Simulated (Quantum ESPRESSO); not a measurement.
**SrMn2P2: which magnetic order is lowest**

Aim: find out which collinear order of SrMn2P2 costs least.

Calculated with Quantum ESPRESSO 7.5; PBE; plane waves with GBRV 1.5 PBE potentials, no spin-orbit coupling.

## (1) Starting point

Symmetry: P-3m1, No. 164, trigonal system. The conventional cell has a = 3.852 Å, b = 3.852 Å, c = 7.126 Å, α = 90.00°, β = 90.00°, γ = 120.00°. Nearest to Sr lie 6 P at 3.06 Å. Mn has 4 P at 2.27 to 2.32 Å nearest. Nearest to P lie 4 Mn at 2.27 to 2.32 Å and 3 Sr at 3.06 Å. Farther neighbours are not listed.

The cell comes from Materials Project 2023-11-01, a database of computed structures, and need not be the stable phase.

## (2) Run 1, typed as ferro ++

The signs are those of the starting moments on the seeded atoms, the atoms that are given a moment.

Input file pw.in:

```
&CONTROL
  calculation = 'scf'
  prefix = 'pwscf'
  outdir = './tmp'
  pseudo_dir = './pseudo'
  disk_io = 'nowf'
/
&SYSTEM
  ibrav = 0
  celldm(1) = 8
  nat = 5
  ntyp = 3
  ecutwfc = 40
  ecutrho = 280
  nbnd = 38
  occupations = 'smearing'
  smearing = 'fd'
  degauss = 0.00734986
  nspin = 2
  starting_magnetization(1) = 0
  starting_magnetization(2) = 0.2333
  starting_magnetization(3) = 0
/
&ELECTRONS
  conv_thr = 1d-08
  electron_maxstep = 150
  mixing_beta = 0.3
/
ATOMIC_SPECIES
Sr     87.6200 sr_pbe_v1.uspp.F.UPF
Mn     54.9380 mn_pbe_v1.5.uspp.F.UPF
P      30.9738 p_pbe_v1.5.uspp.F.UPF
CELL_PARAMETERS alat
   0.9098384949881    0.0000000000000    0.0000000000000
  -0.4549192474941    0.7879432500050    0.0000000000000
   0.0000000000000    0.0000000000000    1.6832137829217
ATOMIC_POSITIONS crystal
Sr      0.0000000000    0.0000000000    0.0000000000
Mn      0.6666666700    0.3333333300    0.3877740000
Mn      0.3333333300    0.6666666700    0.6122260000
P       0.6666666700    0.3333333300    0.7059410000
P       0.3333333300    0.6666666700    0.2940590000
K_POINTS automatic
8 8 4 0 0 0
```

Run with:

```
$ OMP_NUM_THREADS=1 mpirun -n 2 pw.x -nk 2 -in pw.in > pw.out
```

Log:

```text
Program PWSCF v.7.5 starts

     Message from routine setup:
     using ibrav=0 with symmetry is DISCOURAGED, use correct ibrav instead

     K-points division:     npool     =       2
     Subspace diagonalization in iterative solution of the eigenvalue problem:

     G-vector sticks info
     --------------------
     sticks:   dense  smooth     PW     G-vecs:    dense   smooth      PW
     Sum        1027     583    169                49013    21181    3401

     Using Slab Decomposition

     bravais-lattice index     =            0
     lattice parameter (alat)  =       8.0000  a.u.
     unit-cell volume          =     617.8293 (a.u.)^3
     number of atoms/cell      =            5
     number of atomic types    =            3
     number of electrons       =        50.00
     number of Kohn-Sham states=           38
     kinetic-energy cutoff     =      40.0000  Ry
     charge density cutoff     =     280.0000  Ry
     scf convergence threshold =      1.0E-08
     mixing beta               =       0.3000
     number of iterations used =            8  plain     mixing
     Exchange-correlation=  SLA  PW   PBX  PBC
                           (   1   4   3   4   0   0   0)

     celldm(1)=   8.000000  celldm(2)=   0.000000  celldm(3)=   0.000000
     celldm(4)=   0.000000  celldm(5)=   0.000000  celldm(6)=   0.000000

     crystal axes: (cart. coord. in units of alat)
               a(1) = (   0.909838   0.000000   0.000000 )
               a(2) = (  -0.454919   0.787943   0.000000 )
               a(3) = (   0.000000   0.000000   1.683214 )

     reciprocal axes: (cart. coord. in units 2 pi/alat)
               b(1) = (  1.099096  0.634563 -0.000000 )
               b(2) = (  0.000000  1.269127  0.000000 )
               b(3) = (  0.000000 -0.000000  0.594102 )

     PseudoPot. # 1 for Sr read from file:
     sr_pbe_v1.uspp.F.UPF
     Pseudo is Ultrasoft + core correction, Zval = 10.0
     Generated by new atomic code, or converted to UPF format
     Using radial grid of  883 points,  6 beta functions with:
                l(1) =   0
                l(2) =   0
                l(3) =   1
                l(4) =   1
                l(5) =   2
                l(6) =   2
     Q(r) pseudized with  6 coefficients,  rinner =    1.400   1.400   1.400
                                                       1.400   1.400

     PseudoPot. # 2 for Mn read from file:
     mn_pbe_v1.5.uspp.F.UPF
     Pseudo is Ultrasoft + core correction, Zval = 15.0
     Generated by new atomic code, or converted to UPF format
     Using radial grid of  859 points,  6 beta functions with:
                l(1) =   0
                l(2) =   0
                l(3) =   1
                l(4) =   1
                l(5) =   2
                l(6) =   2
     Q(r) pseudized with  8 coefficients,  rinner =    0.950   0.950   0.950
                                                       0.950   0.950

     PseudoPot. # 3 for P  read from file:
     p_pbe_v1.5.uspp.F.UPF
     Pseudo is Ultrasoft + core correction, Zval =  5.0
     Generated by new atomic code, or converted to UPF format
     Using radial grid of  903 points,  6 beta functions with:
                l(1) =   0
                l(2) =   0
                l(3) =   1
                l(4) =   1
                l(5) =   2
                l(6) =   2
     Q(r) pseudized with  8 coefficients,  rinner =    1.300   1.300   1.300
                                                       1.300   1.300

     atomic species   valence    mass     pseudopotential
     Sr               10.00    87.62000     Sr( 1.00)
     Mn               15.00    54.93800     Mn( 1.00)
     P                 5.00    30.97380     P ( 1.00)

     Starting magnetic structure
     atomic species   magnetization
     Sr              0.000
     Mn              0.233
     P               0.000

     12 Sym. Ops., with inversion, found

   Cartesian axes

     site n.     atom                  positions (alat units)
         1        Sr     tau(   1) = (   0.0000000   0.0000000   0.0000000  )
         2        Mn     tau(   2) = (   0.4549193   0.2626477   0.6527065  )
         3        Mn     tau(   3) = (  -0.0000000   0.5252955   1.0305072  )
         4        P      tau(   4) = (   0.4549193   0.2626477   1.1882496  )
         5        P      tau(   5) = (  -0.0000000   0.5252955   0.4949642  )

     number of k points=    35  Fermi-Dirac smearing, width (Ry)=  0.0073
                       cart. coord. in units 2pi/alat
        k(    1) = (   0.0000000   0.0000000   0.0000000), wk =   0.0039062
        k(    2) = (   0.0000000   0.0000000   0.1485254), wk =   0.0078125
        k(    3) = (   0.0000000   0.0000000  -0.2970508), wk =   0.0039062
        k(    4) = (   0.0000000   0.1586409   0.0000000), wk =   0.0234375
        k(    5) = (   0.0000000   0.1586409   0.1485254), wk =   0.0234375
        [... 30 further k-points ...]

     Dense  grid:    49013 G-vectors     FFT dimensions: (  40,  40,  72)

     Smooth grid:    21181 G-vectors     FFT dimensions: (  30,  30,  60)

     Check: negative core charge=   -0.000028
     Generating pointlists ...
     new r_m :   0.2977 (alat units)  2.3818 (a.u.) for type    1
     new r_m :   0.2209 (alat units)  1.7673 (a.u.) for type    2
     new r_m :   0.2209 (alat units)  1.7673 (a.u.) for type    3

     Initial potential from superposition of free atoms

     starting charge      48.9659, renormalised to      50.0000

     negative rho (up, down):  3.295E-02 3.296E-02
     Starting wfcs are   47 randomized atomic wfcs

     Self-consistent Calculation

     iteration #  1     ecut=    40.00 Ry     beta= 0.30
     Davidson diagonalization with overlap
     ethr =  1.00E-02,  avg # of iterations =  3.9

     negative rho (up, down):  3.270E-02 3.272E-02

     total energy              =    -523.37983810 Ry
     estimated scf accuracy    <       1.92544762 Ry

     total magnetization       =     4.70 Bohr mag/cell
     absolute magnetization    =     5.08 Bohr mag/cell

     iteration #  2     ecut=    40.00 Ry     beta= 0.30
     Davidson diagonalization with overlap
     ethr =  3.85E-03,  avg # of iterations =  2.5

     negative rho (up, down):  3.268E-02 3.270E-02

     total energy              =    -523.55118708 Ry
     estimated scf accuracy    <       1.69182200 Ry

     total magnetization       =     4.55 Bohr mag/cell
     absolute magnetization    =     5.20 Bohr mag/cell

     iteration #  3     ecut=    40.00 Ry     beta= 0.30
     Davidson diagonalization with overlap
     ethr =  3.38E-03,  avg # of iterations =  1.2

     negative rho (up, down):  3.274E-02 3.277E-02

     total energy              =    -523.78957780 Ry
     estimated scf accuracy    <       0.38900218 Ry

     total magnetization       =     4.91 Bohr mag/cell
     absolute magnetization    =     5.45 Bohr mag/cell

     [... further iterations left out ...]

     iteration # 11     ecut=    40.00 Ry     beta= 0.30
     Davidson diagonalization with overlap
     ethr =  6.72E-09,  avg # of iterations =  3.0

     negative rho (up, down):  3.330E-02 3.337E-02

     total energy              =    -523.83699127 Ry
     estimated scf accuracy    <       0.00000152 Ry

     total magnetization       =     4.22 Bohr mag/cell
     absolute magnetization    =     4.80 Bohr mag/cell

     iteration # 12     ecut=    40.00 Ry     beta= 0.30
     Davidson diagonalization with overlap
     ethr =  3.04E-09,  avg # of iterations =  2.6

     negative rho (up, down):  3.331E-02 3.337E-02

     total energy              =    -523.83699265 Ry
     estimated scf accuracy    <       0.00000026 Ry

     total magnetization       =     4.22 Bohr mag/cell
     absolute magnetization    =     4.79 Bohr mag/cell

     iteration # 13     ecut=    40.00 Ry     beta= 0.30
     Davidson diagonalization with overlap
     ethr =  5.28E-10,  avg # of iterations =  2.3

     negative rho (up, down):  3.331E-02 3.337E-02

     total energy              =    -523.83699281 Ry
     estimated scf accuracy    <       0.00000006 Ry

     total magnetization       =     4.22 Bohr mag/cell
     absolute magnetization    =     4.79 Bohr mag/cell

     iteration # 14     ecut=    40.00 Ry     beta= 0.30
     Davidson diagonalization with overlap
     ethr =  1.23E-10,  avg # of iterations =  3.3

     negative rho (up, down):  3.330E-02 3.337E-02

     Magnetic moment per site  (integrated on atomic sphere of radius R)
     atom   1 (R=0.298)  charge=  8.0875  magn=  0.0017
     atom   2 (R=0.221)  charge= 12.8272  magn=  2.0161
     atom   3 (R=0.221)  charge= 12.8272  magn=  2.0161
     atom   4 (R=0.221)  charge=  2.6688  magn= -0.0879
     atom   5 (R=0.221)  charge=  2.6688  magn= -0.0879

     End of self-consistent calculation

     [... lines left out ...]
     the Fermi energy is    10.9413 ev

!    total energy              =    -523.83699292 Ry
     estimated scf accuracy    <          6.5E-09 Ry
     smearing contrib. (-TS)   =      -0.00862197 Ry
     internal energy E=F+TS    =    -523.82837095 Ry

     The total energy is F=E-TS. E is the sum of the following terms:
     one-electron contribution =    -349.19573024 Ry
     hartree contribution      =     193.86349706 Ry
     xc contribution           =     -83.47621033 Ry
     ewald contribution        =    -285.01992744 Ry

     total magnetization       =     4.21 Bohr mag/cell
     absolute magnetization    =     4.79 Bohr mag/cell

     convergence has been achieved in  14 iterations

=------------------------------------------------------------------------------=
   JOB DONE.
=------------------------------------------------------------------------------=
```

The job ended after 1.7 min (2 MPI ranks of Intel Xeon Platinum 8488C (Sapphire Rapids), shared host; peak memory 0.37 GiB; 3 min of CPU time).

Spin moment in the atom's sphere by atom:

```csv
atom,spin moment in the atom's sphere (μB)
Sr1,0.00
Mn2,2.02
Mn3,2.02
P4,-0.09
P5,-0.09
```

This step gave:

```yaml
smearing_term_ts: 0.1173 eV
magnetization: 4.214 μB
absolute_magnetization: 4.788 μB
final_state: ferromagnetic
```

[end of part 1 of 2]

[Logs and program files are shortened in this print: banners, set-up blocks, solver, clock and traceback lines can be left out without a mark of their own.]

[Logs are printed without paths, hosts, clocks, repeated set-up lines and the standing remarks that a program may print on its own settings, such as how far it seeks lower states.]

[Hosts, paths, dates, database ids (printed as entryN), source tags and the programs' standing remarks are cut or masked in the printed files.]

[Where a cell is said to come from a database of computed structures, the database is the Materials Project.]
